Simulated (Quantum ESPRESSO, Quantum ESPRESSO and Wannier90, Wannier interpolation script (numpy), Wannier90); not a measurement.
**Turning the moments of Ni**

The moments of Ni are set along different axes. Does the Hall vector follow them, and does its size change?

Method: PBE, plane waves, spinors with spin–orbit coupling; Wannier interpolation, in Quantum ESPRESSO and Wannier90.

**What experiment says.** Anomalous Hall conductivity: -646 S/cm (counted along the magnetisation); bulk nickel, as quoted in X. Wang, D. Vanderbilt, J. R. Yates and I. Souza, arXiv:0708.0858 (2007), Table II.

This is a report of a sequence of runs, with most program output left out.

## 1. The starting structure

The structure is cubic, space group Fm-3m (No. 225). Conventional cell: a = 3.524 Å, b = 3.524 Å, c = 3.524 Å, α = 90.00°, β = 90.00°, γ = 90.00°. Nearest to Ni lie 12 Ni at 2.49 Å.

The cell is taken from the Crystallography Open Database. 

## 2. Self-consistent run, Quantum ESPRESSO

Without spin–orbit coupling the anomalous Hall conductivity of a collinear magnet vanishes, so the run uses two-component states. It also sets the energy scale for the windows of the Wannier step. With the coupling on, the direction of the moments lowers the symmetry and decides which components may be finite.

Starting order: parallel moments, majority spin along (0.00, 0.00, 1.00).

Contents of scf.in:

```
&control
  calculation = 'scf', prefix = 'w', outdir = './tmp', pseudo_dir = './pseudo'
/
&system
  ibrav = 0, nat = 1, ntyp = 1
  ecutwfc = 83
  occupations = 'smearing', smearing = 'fd', degauss = 0.003675
  nbnd = 29
  noncolin = .true., lspinorb = .true.
  starting_magnetization(1) = 0.083, angle1(1) = 0.0000, angle2(1) = 0.0000
/
&electrons
  conv_thr = 1e-09, mixing_beta = 0.4, mixing_mode = 'plain', electron_maxstep = 100
/
CELL_PARAMETERS angstrom
 0.00000000 1.76193500 1.76193500
 1.76193500 0.00000000 1.76193500
 1.76193500 1.76193500 0.00000000
ATOMIC_SPECIES
 Ni 1.0 Ni.upf
ATOMIC_POSITIONS crystal
 Ni 0.00000000 0.00000000 0.00000000
K_POINTS automatic
 10 10 10 0 0 0
```

On the command line:

```console
OMP_NUM_THREADS=1 mpirun -n 4 pw.x -nk 4 -in scf.in > scf.out
```

Wall time 21 s (4 MPI ranks of Intel Xeon Platinum 8488C (Sapphire Rapids), shared host); 82 s of CPU time.

Numbers from this step:

| Property | Result |
| --- | --- |
| Fermi energy | 18.50 eV |
| magnetization | 0, 0, 0.72 μB |
| absolute magnetization | 0.82 μB |

The run ends ferromagnetic, in the typed pattern.

## 3. States on the Wannier mesh

This interface needs every point of a uniform mesh, without symmetry, and many empty states for the outer window.

Contents of nscf.in:

```
&control
  calculation = 'nscf', prefix = 'w', outdir = './tmp', pseudo_dir = './pseudo', verbosity = 'low'
/
&system
  ibrav = 0, nat = 1, ntyp = 1
  ecutwfc = 83
  occupations = 'smearing', smearing = 'fd', degauss = 0.003675
  nbnd = 46
  noncolin = .true., lspinorb = .true.
  starting_magnetization(1) = 0.083, angle1(1) = 0.0000, angle2(1) = 0.0000
  nosym = .true., noinv = .true.
/
&electrons
  conv_thr = 1e-09, mixing_beta = 0.4, mixing_mode = 'plain', electron_maxstep = 100, diago_full_acc = .true.
/
CELL_PARAMETERS angstrom
 0.00000000 1.76193500 1.76193500
 1.76193500 0.00000000 1.76193500
 1.76193500 1.76193500 0.00000000
ATOMIC_SPECIES
 Ni 1.0 Ni.upf
ATOMIC_POSITIONS crystal
 Ni 0.00000000 0.00000000 0.00000000
K_POINTS crystal
343
 0.0000000000 0.0000000000 0.0000000000 0.00291545
 0.0000000000 0.0000000000 0.1428571429 0.00291545
 0.0000000000 0.0000000000 0.2857142857 0.00291545
 ... (the rest of the uniform mesh)
```

On the command line:

```console
OMP_NUM_THREADS=1 mpirun -n 4 pw.x -nk 4 -in nscf.in > nscf.out
```

Run time: 60 s. Hardware: 4 MPI ranks.

## 4. The interface to Wannier90

Overlaps between neighbouring points give spreads and the position operator; the spin matrices serve the spin current.

Contents of pw2wan.in:

```
&inputpp
  outdir = './tmp', prefix = 'w', seedname = 'w'
  write_mmn = .true., write_amn = .true., write_spn = .true., spn_formatted = .true.
/
```

On the command line:

```console
OMP_NUM_THREADS=1 mpirun -n 4 pw2wannier90.x -in pw2wan.in > pw2wannier90.out
```

Wall time 22 s (4 MPI ranks).

## 5. Wannier90

The subspace is chosen for smoothness across the zone with the frozen states kept; with no localisation steps the functions are the projections of the trial orbitals on that subspace.

Contents of w.win:

```
num_wann = 18
num_bands = 38
exclude_bands = 1-8
dis_win_max = 59.91
dis_froz_max = 21.5
dis_num_iter = 100
dis_conv_tol = 1e-7
dis_mix_ratio = 0.8
num_iter = 0
conv_tol = 1e-6
conv_window = 4
num_print_cycles = 50
guiding_centres = true
spinors = true
spn_formatted = true
write_u_matrices = true
begin projections
f=0.000000,0.000000,0.000000:s;p;d
end projections
begin unit_cell_cart
ang
 0.00000000 1.76193500 1.76193500
 1.76193500 0.00000000 1.76193500
 1.76193500 1.76193500 0.00000000
end unit_cell_cart
begin atoms_frac
Ni 0.00000000 0.00000000 0.00000000
end atoms_frac
mp_grid = 7 7 7
begin kpoints
 0.0000000000 0.0000000000 0.0000000000
 0.0000000000 0.0000000000 0.1428571429
 0.0000000000 0.0000000000 0.2857142857
 ... (the rest of the uniform mesh)
end kpoints
```

On the command line:

```console
OMP_NUM_THREADS=1 mpirun -n 4 wannier90.x w > wannier90.out
```

Numbers from this step:

| Item | Value |
| --- | --- |
| gauge-invariant spread | 10.50 Å² |
| diagonal spread | 4.12e-5 Å² |
| off-diagonal spread | 9.628 Å² |
| total spread | 20.13 Å² |

Interpolated by postw90 (geninterp) along a path through the zone, the model misses the run's bands near the Fermi energy by 18 meV r.m.s. (181 meV at most).

## 6. Interpolation on dense meshes

Now the model is summed over the zone. Several meshes show the convergence; the finer ones use the symmetry of the state to skip equivalent points.

A script takes Wannier90's subspace and gauge as they are, with no iterations of its own, and reads the exact spin matrices. Pairs of states closer than 0.02 eV are damped in the spin and orbital sums (the key broadening serves the optics alone). Meshes are rounded to multiples of the Wannier mesh, and the results are averaged over the point group, which imposes its zeros and equalities. The key l_leaves_out drops the listed p shells from the orbital operator. Vectors are given as (σ_yz, σ_zx, σ_xy). The axis is that of the majority spin, which the programs print as a positive magnetization (up less down electrons); the magnetic moment of electrons points against their spin, so papers that count along it give the other sign.

Contents of berry.in:

```
seed = w
model = wannier90
reduce_mesh = true
fermi_energy = 18.50480
temperature = 100
threads = 4
electrons = 10
moments = -0.000 0.000 0.764
meshes = 49 49 49  105 105 105  154 154 154
outer_window = 9.16 59.91
frozen_window = 9.16 21.5
l_leaves_out = 2  # p shells of the metals
broadening = 0.05
plane = -0.0 -0.5 -0.5  0 1 0  0 0 1
plane_points = 61
node_window = 0.2
node_mesh = 14
```

On the command line:

```console
python berry.py berry.in
```

Run time: 1.9 min. Hardware: 4 threads; peak memory 0.39 GiB.

The model follows the run's bands within 1.5 eV of the Fermi energy to 18 meV r.m.s. and 181 meV at worst, inside the 50 and 400 meV that were set as limits.

On the meshes from coarse to fine the Hall conductivity along the spin axis at 100 K reads 2415, 2390 and 2387 S/cm. The last step changes it by under 1 %, so at the Fermi energy the sum has settled for this model.

On the meshes from coarse to fine the spin Hall component z:xy at 100 K reads 1368, 1349 and 1365 (hbar/e) S/cm. The last step changes it by about 1 %, so at the Fermi energy the sum has settled for this model.

T = 100 K, mesh [154, 154, 154]. Anomalous Hall conductivity, xy against shift of the Fermi energy, zero at the neutral filling:

| shift of the Fermi energy (eV) | anomalous Hall conductivity, xy (S/cm) |
| --- | --- |
| -1.50 | -1451 |
| -1.35 | -470 |
| -1.20 | -723 |
| -1.05 | -1510 |
| -0.95 | -1930 |
| -0.80 | -2702 |
| -0.65 | -1405 |
| -0.50 | -446 |
| -0.35 | -84 |
| -0.20 | 484 |
| -0.05 | 2311 |
| 0.00 | 2387 |
| 0.05 | 1927 |
| 0.20 | 1290 |
| 0.35 | 621 |
| 0.50 | 272 |
| 0.65 | 186 |
| 0.80 | 137 |
| 0.95 | 105 |
| 1.05 | 90.1 |
| 1.20 | 72.7 |
| 1.35 | 59.8 |
| 1.50 | 49.9 |

T = 100 K, mesh [154, 154, 154]. Table of spin Hall conductivity, z:xy by shift of the Fermi energy, zero at the neutral filling:

| shift of the Fermi energy (eV) | spin Hall conductivity, z:xy ((hbar/e) S/cm) |
| --- | --- |
| -1.50 | -597 |
| -1.40 | -664 |
| -1.35 | -526 |
| -1.25 | -277 |
| -1.20 | -228 |
| -1.10 | -152 |
| -1.00 | 201 |
| -0.95 | 598 |
| -0.85 | 1376 |
| -0.75 | 1028 |
| -0.70 | 506 |
| -0.60 | 239 |
| -0.55 | 230 |
| -0.45 | 248 |
| -0.35 | 303 |
| -0.30 | 351 |
| -0.20 | 519 |
| -0.10 | 940 |
| -0.05 | 1308 |
| 0.00 | 1365 |
| 0.05 | 1135 |
| 0.10 | 981 |
| 0.20 | 854 |
| 0.30 | 541 |
| 0.35 | 433 |
| 0.45 | 266 |
| 0.55 | 216 |
| 0.60 | 198 |
| 0.70 | 169 |
| 0.75 | 157 |
| 0.85 | 138 |
| 0.95 | 122 |
| 1.00 | 116 |
| 1.10 | 104 |
| 1.20 | 94.4 |
| 1.25 | 90.1 |
| 1.35 | 82.3 |
| 1.40 | 78.8 |
| 1.50 | 72.4 |

## 7. The state with spin–orbit coupling, Quantum ESPRESSO

The moments are set along another axis, and the chain is run anew.

Starting order: parallel moments, majority spin along (0.58, 0.58, 0.58).

scf.in, as its differences from that of step 2:

```diff
@@ -9,3 +9,3 @@
   noncolin = .true., lspinorb = .true.
-  starting_magnetization(1) = 0.083, angle1(1) = 0.0000, angle2(1) = 0.0000
+  starting_magnetization(1) = 0.083, angle1(1) = 54.7356, angle2(1) = 45.0000
 /
```

On the command line:

```console
OMP_NUM_THREADS=1 mpirun -n 4 pw.x -nk 4 -in scf.in > scf.out
```

It took 22 s on 4 MPI ranks; 89 s of CPU time.

Read from the output:

```yaml
fermi_energy: 18.50 eV
magnetization: 0.42, 0.42, 0.42 μB
absolute_magnetization: 0.82 μB
```

The run ends ferromagnetic, in the typed pattern.

## 8. Wannier90

Wannier90 is run for this member, with no localisation steps.

w.win is that of step 5.

On the command line:

```console
OMP_NUM_THREADS=1 mpirun -n 4 wannier90.x w > wannier90.out
```

Read from the output:

- gauge-invariant spread: 10.50 Å²
- diagonal spread: 4.12e-5 Å²
- off-diagonal spread: 9.628 Å²
- total spread: 20.13 Å²

Interpolated by postw90 (geninterp) along a path through the zone, the model misses the run's bands near the Fermi energy by 18 meV r.m.s. (182 meV at most).

## 9. Sums over the zone

The same sums are made on Wannier90's model.

berry.in, as its differences from that of step 6:

```diff
@@ -3,3 +3,3 @@
 reduce_mesh = true
-fermi_energy = 18.50480
+fermi_energy = 18.50483
 temperature = 100
@@ -7,3 +7,3 @@
 electrons = 10
-moments = -0.000 0.000 0.764
+moments = 0.441 0.441 0.441
 meshes = 49 49 49  105 105 105  154 154 154
```

On the command line:

```console
python berry.py berry.in
```

The job ended after 1.9 min (4 threads; peak memory 0.38 GiB; 6.9 min of CPU time).

The model follows the run's bands within 1.5 eV of the Fermi energy to 18 meV r.m.s. and 182 meV at worst, inside the 50 and 400 meV that were set as limits.

On the meshes from coarse to fine the Hall conductivity along the spin axis at 100 K reads 2249, 2194 and 2190 S/cm. The last step changes it by under 1 %, so at the Fermi energy the sum has settled for this model.

T = 100 K, mesh [154, 154, 154]. Table of anomalous Hall conductivity, yz = zx = xy by shift of the Fermi energy, zero at the neutral filling:

| shift of the Fermi energy (eV) | anomalous Hall conductivity, yz = zx = xy (S/cm) |
| --- | --- |
| -1.50 | -299 |
| -1.40 | -126 |
| -1.35 | -217 |
| -1.25 | -345 |
| -1.20 | -403 |
| -1.10 | -802 |
| -1.00 | -1100 |
| -0.95 | -1205 |
| -0.85 | -1518 |
| -0.75 | -1594 |
| -0.70 | -1292 |
| -0.60 | -413 |
| -0.55 | -312 |
| -0.45 | -157 |
| -0.35 | 3 |
| -0.30 | 92.7 |
| -0.20 | 378 |
| -0.10 | 934 |
| -0.05 | 1361 |
| 0.00 | 1264 |
| 0.05 | 993 |
| 0.10 | 866 |
| 0.20 | 754 |
| 0.30 | 528 |
| 0.35 | 425 |
| 0.45 | 180 |
| 0.55 | 136 |
| 0.60 | 120 |
| 0.70 | 96.2 |
| 0.75 | 86.8 |
| 0.85 | 72 |
| 0.95 | 60.7 |
| 1.00 | 56.1 |
| 1.10 | 48.2 |
| 1.20 | 41.9 |
| 1.25 | 39.2 |
| 1.35 | 34.5 |
| 1.40 | 32.4 |
| 1.50 | 28.8 |

## 10. The runs together

| run | Hall conductivity along the spin axis (S/cm) | miss along the path near the Fermi energy, r.m.s. (eV) | Hall vector (S/cm) |
| --- | --- | --- | --- |
| spin along (0.00, 0.00, 1.00) | 2387 | 0.0177 | (0, 0, 2387) |
| spin along (0.58, 0.58, 0.58) | 2190 | 0.0179 | (1264, 1264, 1264) |

## 11. Outcome

```
Hall conductivity along the spin axis, spin along (0.00, 0.00, 1.00) : 2387 S/cm
Hall conductivity along the spin axis, spin along (0.58, 0.58, 0.58) : 2190 S/cm
```

The part along the spin axis is 2387 and 2190 S/cm for the axes in turn, a spread of 8.3 % of the largest, against a last mesh step of up to 3.8 S/cm. The free energies of the axes agree within 0.05 meV a cell, too close to name an easy axis. Only the intrinsic part is computed; wherever there are carriers, scattering adds side-jump and skew parts of either sign. The typed magnetic state was kept.

Computed beside measured (counted along the magnetisation):

| run | computed (S/cm) | measured | ratio |
| --- | --- | --- | --- |
| spin along (0.00, 0.00, 1.00) | -2387 | -646 | 3.70 |
| spin along (0.58, 0.58, 0.58) | -2190 | -646 | 3.39 |

**Verdict.** The last run gives 3.39 of the measured value, a clear miss. The cited paper computes -2203 S/cm itself, close to the value here, so the miss is not peculiar to this run. The direction of the moments in the measurement isn't matched here. Measured values hold side-jump and skew-scattering parts, disorder and temperature, and differ between samples; the intrinsic part is sensitive to where the functional puts states near the Fermi energy.

[Logs and program files are shortened in this print: banners, set-up blocks, solver, clock and traceback lines can be left out without a mark of their own.]

[Logs are printed without paths, hosts, clocks, repeated set-up lines and the standing remarks that a program may print on its own settings, such as how far it seeks lower states.]

[Hosts, paths, dates, database ids (printed as entryN), source tags and the programs' standing remarks are cut or masked in the printed files.]

[Where a cell is said to come from a database of computed structures, the database is the Materials Project.]

[Lattice constants of own cells that a recipe calls measured were typed without a cited source.]

[This study's Quantum ESPRESSO runs used version 7.5.]
